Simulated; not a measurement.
# TiAl3 (I4/mmm) as a reference phase

A reference phase for chemical potentials: TiAl3 (I4/mmm).

Method: plane-wave PAW DFT, PBEsol; relaxation of a reference phase for chemical potentials; PAW set soft_1.

## Step 1: The starting structure

Symmetry: I4/mmm, No. 139, tetragonal system. The conventional cell has a = 3.822 Å, b = 3.822 Å, c = 8.561 Å, α = 90.00°, β = 90.00°, γ = 90.00°. Ti has 12 Al at 2.70 to 2.87 Å nearest. Nearest to Al lie 4 Ti at 2.70 Å and 8 Al at 2.87 Å. Nearest to Al lie 8 Al at 2.70 to 2.87 Å and 4 Ti at 2.87 Å. Farther neighbours are not listed.

## Step 2: Reference phase

Lattice and positions are set free, within the symmetry that the program keeps.

pbesol/input.yaml reads:

```yaml
crystal:
  lattice:
    - [-1.9111068, 1.9111068, 4.2806688]
    - [1.9111068, -1.9111068, 4.2806688]
    - [1.9111068, 1.9111068, -4.2806688]
  atoms:
    - { symbol: Ti, position: [0.0, 0.0, 0.0] }
    - { symbol: Al, position: [0.5, 0.5, 0.0] }
    - { symbol: Al, position: [0.75, 0.25, 0.5] }
    - { symbol: Al, position: [0.25, 0.75, 0.5] }
basis:
  ecutwfc: 420
  xc_grid: 2
hamiltonian:
  xc: pbesol
  pseudopotentials: { kind: paw, paw: { folder: soft_1 }, xc_functional: pbe }
kpoints:
  mp_grid: { grid: [14, 14, 14] }
scf:
  occupations: { method: fermi_dirac, width: 0.05 }
  max_iter: 150
output:
  forces: true
  stress: true
relax:
  f_tol: 0.01
  max_steps: 60
  cell: {}
checkpoint:
  write: "../pbesol.run"
  compress: false
  write_wavefunctions: false
  write_every: 100000
```

Launch:

```sh
$ dft run input.yaml --threads 4 --pin off --max-ram 6594MiB --backend cpu --events-out ev --progress --plain --runs-dir out
```

Numbers of over 12 decimals in the logs are rounded to 6 here.

Log:

```text
[... repeated set-up lines and file paths are left out, and long positions are rounded to six places ...]
Engine: dft, aarch64-unknown-linux-gnu
Pseudopotentials: kind: paw
Pseudopotential: Ti, paw, valence charge 12, recommended cutoff 420 eV (normal), soft_1/Ti.paw
Pseudopotential: Al, paw, valence charge 3, recommended cutoff 420 eV (normal), soft_1/Al.paw
Functional definition: PBEsol
  exchange = pbesol_x
  correlation = pbesol_c
Crystal: 4 atoms, lattice volume = 62.538 Å³
Basis set: ecut = 420 eV, 1203 PW (Γ), exchange–correlation on 72×72×72 points (8 copies of the dense FFT grid, shifted against one another)
Bands: 15, of which v1, the nominal top of the filled ones, is band 11 counted from 1 (10 counted from 0)
Symmetry: 16 space group operations
Space group: I4/mmm (ITA 139), of the structure as read, at distance tolerance 4.0e-5 Å
k-points: 244 of 2744
Non-local potential: Ti, projectors of the file, l = 0: 3, l = 1: 2, l = 2: 3, l = 3: 1
Non-local potential: Al, projectors of the file, l = 0: 2, l = 1: 2, l = 2: 1
PAW form: soft (Blöchl's): semilocal exchange-correlation on the pseudo side does not see the compensation charge
PAW frozen core: Ti, regenerated for the run's functional, and the local potential with it (the file was generated under x = pbe(κ = 0.804, μ = 0.219515), c = pbe(β = 0.066725))
PAW frozen core: Al, regenerated for the run's functional, and the local potential with it (the file was generated under x = pbe(κ = 0.804, μ = 0.219515), c = pbe(β = 0.066725))
PAW one-centre angular grid: Ti, 590 points (default); XC on 64 Gauss nodes
PAW one-centre angular grid: Al, 110 points (default); XC on 64 Gauss nodes
Initial density: superposition of atomic densities (chi_scale 0.1, normalization cell, long waves kept (reshape's long-wave potential 0.00 eV rms))
Initial wavefunctions: pseudopotential atomic-orbital guess
Functional: x = pbesol(κ = 0.804, μ = 0.123457), c = pbesol(β = 0.046)
SCF iter   1: F=—  HF=-4049.522752 eV  |F-HF|=—  |Δ(HF+E_count)|=         —  Δρ=3.06e-2  dr2=6.70e-1  ethr=3.10e-3  ⟨swp⟩=5.6  Hψ=19376  notcnv=0
preconditioner: auto → Kerker (q_TF=auto, 2.275 Å⁻¹)  [metal: Δε(μ)=0.016 eV  Ē_g=5.583 eV  σ=0.050 eV  W_gap=0.08  n_scr=10 (ndim 8)  ℏωp=16.9 eV  f_vac=0.000  D(μ)=1.71/eV (n_scr^D=10)]
SCF iter   2: F=—  HF=-4049.324150 eV  |F-HF|=—  |Δ(HF+E_count)|=   1.99e-1  Δρ=1.89e-2  dr2=2.94e-1  ethr=3.10e-3  ⟨swp⟩=2.0  Hψ=6598  notcnv=0
SCF iter   3: F=—  HF=-4049.171921 eV  |F-HF|=—  |Δ(HF+E_count)|=   1.52e-1  Δρ=2.24e-3  dr2=3.47e-3  ethr=1.40e-3  ⟨swp⟩=2.7  Hψ=6164  notcnv=0
SCF iter   4: F=—  HF=-4049.170285 eV  |F-HF|=—  |Δ(HF+E_count)|=   1.64e-3  Δρ=5.21e-4  dr2=1.34e-4  ethr=1.65e-5  ⟨swp⟩=2.8  Hψ=5907  notcnv=0
SCF iter   5: F=—  HF=-4049.170240 eV  |F-HF|=—  |Δ(HF+E_count)|=   4.51e-5  Δρ=8.30e-5  dr2=6.55e-6  ethr=6.38e-7  ⟨swp⟩=2.0  Hψ=5222  notcnv=0
SCF iter   6: F=—  HF=-4049.170239 eV  |F-HF|=—  |Δ(HF+E_count)|=   7.06e-7  Δρ=1.62e-5  dr2=1.66e-7  ethr=3.12e-8  ⟨swp⟩=2.1  Hψ=4391  notcnv=0
SCF iter   7: F=-4049.170239 eV  HF=-4049.170239 eV  |F-HF|=2.81e-9  |Δ(HF+E_count)|=   2.66e-8  Δρ=2.88e-6  dr2=4.54e-9  ethr=4.76e-10  ⟨swp⟩=3.4  Hψ=9907  notcnv=0
SCF 1 converged in 7 iterations: F = -4049.170239 eV  dr2 = 4.54e-9
  greatest PAW one-centre occupation: 0.998 electrons in one spin orbital (limit 2), on the Ti atom at site 0 (counted from 0), in its partial waves of l = 0
relax step   1: F+E_penalty+E_count = -4049.17023912 eV  Δ(F+E_penalty+E_count) = +0.000e0 eV  max|allowed force component| = 6.072e-18 eV/Å  Δτ_max = 0.0000 Å  P = -0.508 GPa  Ω = 62.538 Å³  (7 SCF iters, dr2 threshold 1.00e-7 eV, accepted)
[... the SCF cycles and remarks between the steps are left out from here to the last step ...]
relax step   2: F+E_penalty+E_count = -4049.17070068 eV  Δ(F+E_penalty+E_count) = -4.616e-4 eV  max|allowed force component| = 8.674e-19 eV/Å  Δτ_max = 0.0000 Å  P = +0.190 GPa  Ω = 62.146 Å³  energy of the carried Pulay correction = +7.427e-5 eV  (6 SCF iters, dr2 threshold 4.00e-7 eV, accepted)
relax step   3: F+E_penalty+E_count = -4049.17075310 eV  Δ(F+E_penalty+E_count) = -5.242e-5 eV  max|allowed force component| = 6.505e-18 eV/Å  Δτ_max = 0.0000 Å  P = -0.001 GPa  Ω = 62.253 Å³  energy of the carried Pulay correction = +5.345e-5 eV  (6 SCF iters, dr2 threshold 1.81e-7 eV, accepted)
Initial wavefunctions: pseudopotential atomic-orbital guess (no wavefunctions were taken with the density)
iter 1 solved again at ethr=5.62e-8 eV; its pass at ethr=3.10e-3 eV (dr2=1.18e-5 eV) is discarded
SCF iter   1: F=—  HF=-4049.170701 eV  |F-HF|=—  |Δ(HF+E_count)|=         —  Δρ=2.99e-6  dr2=5.79e-10  ethr=5.62e-8  ⟨swp⟩=3.0  Hψ=29580  notcnv=0
eigensolver tolerance schedule: the retry pair's looser diagonalisation over-reported the residual by 20364.18 of it (diagonalisation noise at 0.59 of the residual, at the tolerance the schedule requests for it); [...]
SCF iter   2: F=—  HF=-4049.170700 eV  |F-HF|=—  |Δ(HF+E_count)|=   7.19e-7  Δρ=1.67e-6  dr2=3.60e-10  ethr=2.76e-12  ⟨swp⟩=2.5  Hψ=6419  notcnv=0
iter 3 did not close the SCF: its close was put off for the readings that it lacked (scf_convergence_deferred on its scf_iter line)
SCF iter   3: F=-4049.170700 eV  HF=-4049.170700 eV  |F-HF|=6.37e-12  |Δ(HF+E_count)|=  4.04e-10  Δρ=2.38e-7  dr2=4.85e-12  ethr=1.71e-12  ⟨swp⟩=2.2  Hψ=4440  notcnv=0
iter 4 did not close the SCF: its close was put off for the readings that it lacked (scf_convergence_deferred on its scf_iter line)
SCF iter   4: F=-4049.170700 eV  HF=-4049.170700 eV  |F-HF|=9.09e-13  |Δ(HF+E_count)|=  7.28e-12  Δρ=3.74e-8  dr2=1.18e-12  ethr=1.00e-12  ⟨swp⟩=1.0  Hψ=3660  notcnv=0
iter 5 did not close the SCF: its close was put off for the readings that it lacked (scf_convergence_deferred on its scf_iter line)
SCF iter   5: F=-4049.170700 eV  HF=-4049.170700 eV  |F-HF|=4.55e-13  |Δ(HF+E_count)|=  9.09e-13  Δρ=8.92e-9  dr2=7.57e-14  ethr=1.00e-12  ⟨swp⟩=1.0  Hψ=3660  notcnv=0
iter 6 did not close the SCF: its close was put off for the readings that it lacked (scf_convergence_deferred on its scf_iter line)
SCF iter   6: F=-4049.170700 eV  HF=-4049.170700 eV  |F-HF|=9.09e-13  |Δ(HF+E_count)|=  9.09e-13  Δρ=1.09e-9  dr2=6.05e-16  ethr=1.00e-12  ⟨swp⟩=1.0  Hψ=3660  notcnv=0
SCF iter   7: F=-4049.170700 eV  HF=-4049.170700 eV  |F-HF|=0.00e0  |Δ(HF+E_count)|=    0.00e0  Δρ=1.76e-10  dr2=1.20e-17  ethr=1.00e-12  ⟨swp⟩=1.0  Hψ=8296  notcnv=0
SCF 4 converged in 7 iterations: F = -4049.170700 eV  dr2 = 1.20e-17
relax step   4: F+E_penalty+E_count = -4049.17070011 eV  Δ(F+E_penalty+E_count) = +5.299e-5 eV  max|allowed force component| = 1.128e-17 eV/Å  Δτ_max = 0.0000 Å  P = -0.002 GPa  Ω = 62.253 Å³  stress off target by 1.37e-2 GPa  SCF on the basis re-selected at this cell (its energy is not comparable with the rows above)  (7 SCF iters)
basis re-selected at this cell: Δ(F+E_penalty+E_count) = +5.299e-5 eV, ΔP = -0.001 GPa vs the last step (what re-selecting the basis moved, of the pressure what is left beyond the Pulay correction that the steps carried, after the strain that the cell walked [...]
SCF converged after 7 iterations
Free energy (F): -4049.170700 eV
Harris-Foulkes:  -4049.170700 eV  (|F-HF|=0.00e0)
Internal energy: -4049.156306 eV  (E = F + TS)
E sigma→0 (E₀):  -4049.163503 eV
Entropy (-TS):   -0.014394 eV (-3.599 meV/atom)
Fermi energy:    9.649966 eV
--- Per-component energies (eV) ---
  E_band       = -149.887344
  E_kinetic    = 351.484133
  E_local      = -1244.905003  (includes V_loc(G=0)·N_el)
  E_nonlocal   = 93.912025
  E_hartree    = 534.525096
  E_xc         = -229.078052
  E_vxc        = -235.094443  (∫ρ·V_xc dr)
  E_paw        = -2388.159221  (= ΣΔE_a)
  E_vpaw       = -184.334163  (= ΣTr[D̂ρ^β])
  E_aug_tail   = -0.000086  (compensation charges beyond the density's cutoff)
  E_ewald      = -1167.132001
  E_core_change = 0.196802  (= ΣΔE_core)
  E_smearing   = -0.014394  (= −TS)
  E_closure    = 0.000000  (closes the sum)
  Σ components = -4049.170700   (vs F -4049.170700, Δ=0.00e0)
--- Forces (eV/Å), atoms counted from 1 ---
  atom   1  Ti     0.00000000     0.00000000     0.00000000
  atom   2  Al     0.00000000     0.00000000     0.00000000
  atom   3  Al     0.00000000     0.00000000     0.00000000
  atom   4  Al     0.00000000     0.00000000     0.00000000
  max |Σ_I F_I| component: 2.43e-17 eV/Å
--- Stress (GPa, compression-positive) ---
        0.003842       0.000000       0.000000
        0.000000       0.003842       0.000000
       -0.000000       0.000000      -0.013690
  P = ⅓ Tr σ = -0.0020 GPa (-0.020 kbar)
--- Relaxed structure (3 steps of the walk, 3 accepted, 1 SCFs on fresh bases) ---
  F+E_penalty+E_count = -4049.17070011 eV   max|allowed force component| = 1.128e-17 eV/Å   (the final SCF, on the basis selected at the relaxed cell)
  cell:  # Å, volume = 62.2532 Å³
    - [-1.907834, 1.907834, 4.275832]
    - [1.907834, -1.907834, 4.275832]
    - [1.907834, 1.907834, -4.275832]
  atoms:
    - { symbol: Ti, position: [0, 0, 0] }
    - { symbol: Al, position: [0.500000, 0.500000, 0] }
    - { symbol: Al, position: [0.750000, 0.250000, 0.500000] }
    - { symbol: Al, position: [0.250000, 0.750000, 0.500000] }
```

It took 9.7 s on 4 threads of Arm Neoverse V2, shared host; peak memory 0.6 GiB.

The steps of the relaxation:

| step | energy less that of the first step (eV) | largest force component (eV/Å) | pressure (GPa) | volume (Å³) |
| --- | --- | --- | --- | --- |
| 1 | 0.0000 | 0.0000 | -0.51 | 62.54 |
| 2 | -0.0005 | 0.0000 | 0.19 | 62.15 |
| 3 | -0.0005 | 0.0000 | 0.00 | 62.25 |
| 4* | -0.0005 | 0.0000 | 0.00 | 62.25 |

Relaxation steps marked * repeat the geometry before them on a plane-wave basis chosen anew for their cell, so energy and pressure can jump there.

Forces are held to the 16 operations that the run works with; a distortion that breaks them can't arise in this run.

| conventional cell, symmetrised | before | after | change |
| --- | --- | --- | --- |
| a (Å) | 3.822 | 3.816 | -0.2 % |
| b (Å) | 3.822 | 3.816 | -0.2 % |
| c (Å) | 8.561 | 8.552 | -0.1 % |
| volume (Å³/atom) | 15.63 | 15.56 | -0.5 % |

The relaxed structure:

```xyz
4
Lattice="-1.9078 1.9078 4.2758 1.9078 -1.9078 4.2758 1.9078 1.9078 -4.2758" Properties=species:S:1:pos:R:3 pbc="T T T"
Ti    0.0000    0.0000    0.0000
Al    0.0000    0.0000    4.2758
Al    0.0000    1.9078    2.1379
Al    1.9078    0.0000    2.1379
```

Numbers from this step:

| Item | Value |
| --- | --- |
| energy per atom on the program's zero | -1012.2909 eV |

## Step 3: Outcome

| Property | Result |
| --- | --- |
| formation energy from Ti (hcp) and Al (fcc) | -0.400 eV/atom |
| volume per atom, start and end | 15.63 and 15.56 Å³ |
| cell vectors at the end, lengths | 5.056, 5.056, 5.056 Å |

In words: The cell shrank by 0.5 % in volume. The energy per atom is on the program's own zero and has a meaning only in differences between runs alike.

[Logs are printed without paths, hosts, clocks, repeated set-up lines and the standing remarks that a program may print on its own settings, such as how far it seeks lower states.]

[Elemental Th, Pa, Ac and Ra were run at their measured lattice, without relaxation.]

[Hosts, paths, dates, database ids (printed as entryN), source tags and the programs' standing remarks are cut or masked in the printed files.]
